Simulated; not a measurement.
# The substitutional impurity Bi_In in In2O3 (R-3c) at charge 0, part 2 of 2

Wanted: the geometry of Bi_In at charge 0 in In2O3 (R-3c), and the states that it brings. We take a cell of 80 host atoms with 1 In taken out and 1 Bi put in.

Plane-wave PAW DFT, r2SCAN; relaxation and single points of a defect supercell.

So far: Starting point; Geometry, r2SCAN.

### 3. Single point

Level of this step: plane-wave PAW DFT, r2SCAN; single point of a neutral defect supercell on the structure relaxed with r2SCAN; PAW set soft_1.

The relaxed structure is kept and the sampling changed to a 2×2×2 shifted mesh. This run also reports how far each state near the gap is spread.

The sampling is now a 2×2×2 shifted mesh.

File q0.point/input.yaml:

```yaml
crystal:
  checkpoint: "../q0.relax.run"
  host: checkpoint
basis:
  ecutwfc: 500
  xc_grid: 2
hamiltonian:
  xc: r2scan
  pseudopotentials: { kind: paw, paw: { folder: soft_1 } }
kpoints:
  mp_grid: { grid: [2, 2, 2], shift: [0.5, 0.5, 0.5] }
scf:
  occupations: { method: fermi_dirac, width: 0.01 }
  max_iter: 60
output:
  forces: true
  eigenvalues: true
  charged_corrections:
    epsilon: [5.22, 5.22, 4.98]
    static_epsilon: [12.14, 12.14, 15.15]
    defect_position: [0.428533, 0.428533, 0.428533]
  eigenstates: { localisation: true }
  populations: true
  band_densities: [{ bands: [v1, v1] }, { bands: [c1, c1] }]
  write_density: true
  write_potential: true
  volumetric_format: npy
checkpoint:
  read: "../q0.relax.run"
  write: "../q0.point.run"
  compress: false
  write_wavefunctions: false
  write_every: 100000
```

Launch:

```console
> dft run input.yaml --threads 4 --pin off --max-ram 15073MiB --backend cpu --events-out ev --progress --plain --runs-dir out
```

Numbers of over 12 decimals in the logs are rounded to 6 here.

The log of the run:

```text
[...]
crystal.checkpoint: the structure is that of <dir>, a `relax` run, at its step 5: its result, under r2scan at a charge of 0 e; 80 atoms read, 0 with a starting moment; crystal.structure_sha256 for this input is
[...]
Crystal: 80 atoms, lattice volume = 1020.616 Å³
Basis set: ecut = 500 eV, 25859 PW (Γ), exchange–correlation on 180×180×180 points (8 copies of the dense FFT grid, shifted against one another)
Bands: 433, of which v1, the nominal top of the filled ones, is band 353 counted from 1 (352 counted from 0)
Symmetry: 1 space group operations
[...]
k-points: 4 of 8 (time reversal used)
[...]
Stability of the state it starts from, as read at its close in the unpolarized treatment: not read negative (Ritz values of 1 − χ₀K, real part plus size of imaginary part, from 1.1 to 2.1, by its mixing steps under no symmetry)
[...]
SCF iter   8: F=-213692.974205 eV  HF=-213692.974205 eV  |F-HF|=4.51e-9  |Δ(HF+E_count)|=   6.29e-9  Δρ=1.67e-6  dr2=2.00e-8  dr2_τ=2.18e-9  ethr=1.42e-11  ⟨swp⟩=10.8  Hψ=10618  notcnv=0
SCF 1 converged in 8 iterations: F = -213692.974205 eV  dr2 = 2.00e-8
[...]
SCF converged after 8 iterations
Free energy (F): -213692.974205 eV
[...]
Internal energy: -213692.974205 eV  (E = F + TS)
E sigma→0 (E₀):  -213692.974205 eV
Fermi energy:    10.598139 eV
[...]
--- Forces (eV/Å), atoms counted from 1 ---
  atom   1  In    -0.00004024    -0.00130194     0.11823788
  atom   2  Bi    -0.00001331     0.00154018     0.11826460
  [... 13 atoms left out ...]
  atom  16  O      0.04615512    -0.10536931    -0.17083837
  [... 2 atoms left out ...]
  atom  19  O     -0.16924262    -0.23616236     0.13062262
  [... 7 atoms left out ...]
  atom  27  O     -0.11520788     0.01200369    -0.17218704
  atom  28  O     -0.11959423     0.26320459     0.13008609
  [... 5 atoms left out ...]
  atom  34  In     0.09756841     0.04101651     0.04857494
  [... 10 atoms left out ...]
  atom  45  O      0.06759723     0.09448037    -0.17143345
  [... 4 atoms left out ...]
  atom  50  O      0.28619406    -0.02671119     0.13078571
  [... 13 atoms left out ...]
  atom  64  In    -0.01361557    -0.10572426     0.04781476
  [... 16 atoms left out ...]
  max |Σ_I F_I| component: 1.16e-3 eV/Å
--- Band table (eV) ---
[...]
[... further k-points left out ...]
--- Löwdin populations: 80 sites ---
  site symbol       q [e]
     0     In     11.7599
     1     Bi     13.3239
  [... 13 atoms left out ...]
    15      O      6.7974
  [... 2 atoms left out ...]
    18      O      6.8074
  [... 7 atoms left out ...]
    26      O      6.7974
    27      O      6.8074
  [... 5 atoms left out ...]
    33     In     11.7565
  [... 10 atoms left out ...]
    44      O      6.7974
  [... 4 atoms left out ...]
    49      O      6.8074
  [... 13 atoms left out ...]
    63     In     11.7565
  [... 16 atoms left out ...]
  spilling = 0.003751 (of n_electrons = 706.000000)
--- Band densities, each state counted as filled ---
  window                                       electrons  max residual (eV)  cut levels
  bands: [v1, v1]                               2.000000             1.6e-9           0
  bands: [c1, c1]                               2.000000             1.3e-4           0
```

Wall time 3.8 min (4 threads of Arm Neoverse V2, shared host); peak memory 9.6 GiB; 15 min of CPU time.

Under r2SCAN at a 2×2×2 shifted mesh the largest force component on this structure is 0.29 eV/Å, so it isn't at rest in these settings.

From eigenstates.tsv, first k-point; energies on the run's zero. The participation number counts the atoms that a state is spread over, of 80; bands count from 0.

```csv
spin,band,energy (eV),occupation,participation,largest share on,share
both,347,8.534,2.00,39.5,O57,0.05
both,348,8.543,2.00,36.9,O48,0.05
both,349,8.552,2.00,54.9,O28,0.02
both,350,8.553,2.00,41.2,O30,0.06
both,351,8.554,2.00,42.4,O37,0.05
both,352,9.783,2.00,11.7,Bi2,0.15
both,353,11.187,0.00,66.0,Bi2,0.04
both,354,12.745,0.00,78.4,Bi2,0.02
both,355,13.918,0.00,66.9,Bi2,0.03
both,356,13.921,0.00,71.1,Bi2,0.02
both,357,14.012,0.00,49.0,Bi2,0.07
```

Under r2SCAN at the first k-point of a 2×2×2 shifted mesh, the highest filled state is spread over 12 of 80 atoms, and the lowest empty one, 1.40 eV above it, is spread over 66 of 80 atoms.

Valence electrons by atom (Löwdin), nearest atoms first, with the excess over far atoms of the same element, which can also hold differences between inequivalent host sites (the log counts sites from 0):

```csv
atom,distance from the centre (Å),electrons,excess
Bi2,0.09,13.324,-
O19,2.29,6.807,0.021
O28,2.29,6.807,0.021
O50,2.29,6.807,0.021
O27,2.29,6.797,0.011
O45,2.29,6.797,0.011
O16,2.29,6.797,0.011
In1,3.15,11.760,0.018
```

Smooth density of the highest filled band in the ac plane at fractional y = 0.429, through the centre, with atoms of Bi and O and In within 0.45 Å of it.

Ten even steps from '0' (-0.05 Å⁻³) to '9' (0.15 Å⁻³), each cell a mean:
```
222222222222222222222222222222222
222222222222222222222222222222222
222222222222222222222222222222222
222222222222222222222222222222222
222222222222222222222222222222222
222223333222222222222222222222222
222222344222222222222222222222222
222222334332222222222222222222222
222222223994222222222222222222222
222222222575322222222222222222222
222222222222233222222222222222222
222222222234445432222222222222222
222222222234532553222222222222222
222222222223420155322222222222222
222222222222343456422222222222222
222222222222233455422222222222222
222222222222222233322222222222222
222222222222222333222222222222222
222222222222222244322222222222222
222222222222222233222222222222222
222222222222222233322222222222222
222222222222222222222222222222222
222222222222222222222222222222222
222222222222222222222222222222222
```
Columns run along a (11.6 Å), rows up along c (11.6 Å). Atoms in or near the plane, at fractional coordinates: Bi at (0.43, 0.43), O at (0.27, 0.13), In at (0.43, 0.93), O at (0.26, 0.64), In at (0.93, 0.43), O at (0.77, 0.13), In at (0.93, 0.93), O at (0.77, 0.62).

Smooth density of the lowest empty band in the ac plane at fractional y = 0.429, through the centre, with atoms of Bi and O and In within 0.45 Å of it.

Ten steps, logarithmic in the rise over the least value, from '0' (-0.31 × 1e-2 Å⁻³) to '9' (1.44 × 1e-2 Å⁻³), each cell a mean:
```
776666666677766777766666667776677
777666666667752677766666666776237
777666666667776677777776666677767
877766777766777777777777776667777
777666677777666677777777777776667
766666666677666776667667777776677
876666788767766798766666666777678
876666689976666678766666788666667
666677667997666666666776789866666
666777766787666666667777667876666
666777776666777666667777766666777
766666666677888876666666677777777
776666666667877887666666667776677
776666666667770588766666666776347
777666666766777788766666666677666
777766666776667888766677776667777
777777777777666677666677777776667
766766677777766777666666777776667
976666666677766788766666667777678
887666667876666789866666788767667
666677667997666677766766689966666
666777766787666666666777678876666
777777776666667766666777766666777
777776666777777777666666777777777
```
Columns run along a (11.6 Å), rows up along c (11.6 Å). Atoms in or near the plane, at fractional coordinates: Bi at (0.43, 0.43), O at (0.27, 0.13), In at (0.43, 0.93), O at (0.26, 0.64), In at (0.93, 0.43), O at (0.77, 0.13), In at (0.93, 0.93), O at (0.77, 0.62).

Electrostatic potential energy in the ac plane at fractional y = 0.429, through the centre, with atoms of Bi and O and In within 0.45 Å of it. With pseudopotentials it is smooth inside the atoms' cores, unlike the true potential.

Ten even steps from '0' (-26 eV) to '9' (15 eV), each cell a mean:
```
899999999973000268999999998610004
489999999985100026999999999730000
268999998898510004899999889973000
478999887789874235899998778898632
889999986678998878899998766789988
799999987667899778999999865689986
269999987788899524899999887789983
347999962269999853589999634799997
988889985138999998888899830389999
999988999778999999998889985489999
999999999987778999999999998878899
999999999873112589999999998632468
899999999972000047999999998610014
489999999985100004899999999730000
268999998898510001689999889973000
478999887889874213789998878898632
889999876578998877899998766789988
799999987667899778999999865689986
258999998778899523799999887788983
337999984368999842589999634899997
988889996116999998888999831399999
999988999746999999998899985589999
999999999988889999999999999878899
999999999975335799999999998633468
```
Columns run along a (11.6 Å; values clipped at the 3rd and 97th percentile), rows up along c (11.6 Å). Atoms in or near the plane, at fractional coordinates: Bi at (0.43, 0.43), O at (0.27, 0.13), In at (0.43, 0.93), O at (0.26, 0.64), In at (0.93, 0.43), O at (0.77, 0.13), In at (0.93, 0.93), O at (0.77, 0.62).

### 4. Summary of results

```yaml
charge: 0
total_moment: none, the run has no spin polarisation
energy_gained_in_the_first_finished_relaxation_of_this_state_as_set_up: 1.80 eV, from the randomly displaced start
largest_displacement_from_the_ideal_sites: 0.18 Å
neighbours_of_bi2: O 2.25, O 2.25, O 2.25, O 2.36, O 2.36, O 2.36 Å
move_of_bi2_off_its_site: 0.10 Å
highest_filled_state_at_the_first_k_point: spread over 12 of 80 atoms
lowest_empty_state_at_the_first_k_point: 1.40 eV above it, spread over 66 of 80 atoms
```

What this shows: At charge 0 the cell relaxes by 1.80 eV from its start (a figure that depends in part on that start) in its first finished relaxation; after the last one (r2SCAN) atoms stand up to 0.18 Å from the ideal sites; at the first k-point the highest filled state is spread over 12 of 80 atoms and the lowest empty one lies 1.40 eV above it. place-levels (r2SCAN) holds charge 0 at 0 μB, and puts (+1/0) at 1.28 eV and (0/−1) at 1.80 eV (with band filling) above the valence top, with a gap of 1.80 eV. The energy fell by 1.801 eV from the randomly displaced start; against the sites as typed, O50 ends farthest off, by 0.18 Å, once the mean shift is taken out. What this leaves open: r2SCAN makes the gap too small and tends to spread out bound carriers; spin–orbit coupling, which can matter with heavy atoms, is left out; force components of up to 0.29 eV/Å remain in a run at the final settings.

[Logs are printed without paths, hosts, clocks, repeated set-up lines and the standing remarks that a program may print on its own settings, such as how far it seeks lower states.]

[Hosts, paths, dates, database ids (printed as entryN), source tags and the programs' standing remarks are cut or masked in the printed files.]

[A defect's name tells the site on which it was built; relaxed atoms can leave that site.]

[For some hosts the program warned that the k-mesh of the response run may be too coarse for force constants and the static dielectric constant; such warnings are not shown here.]
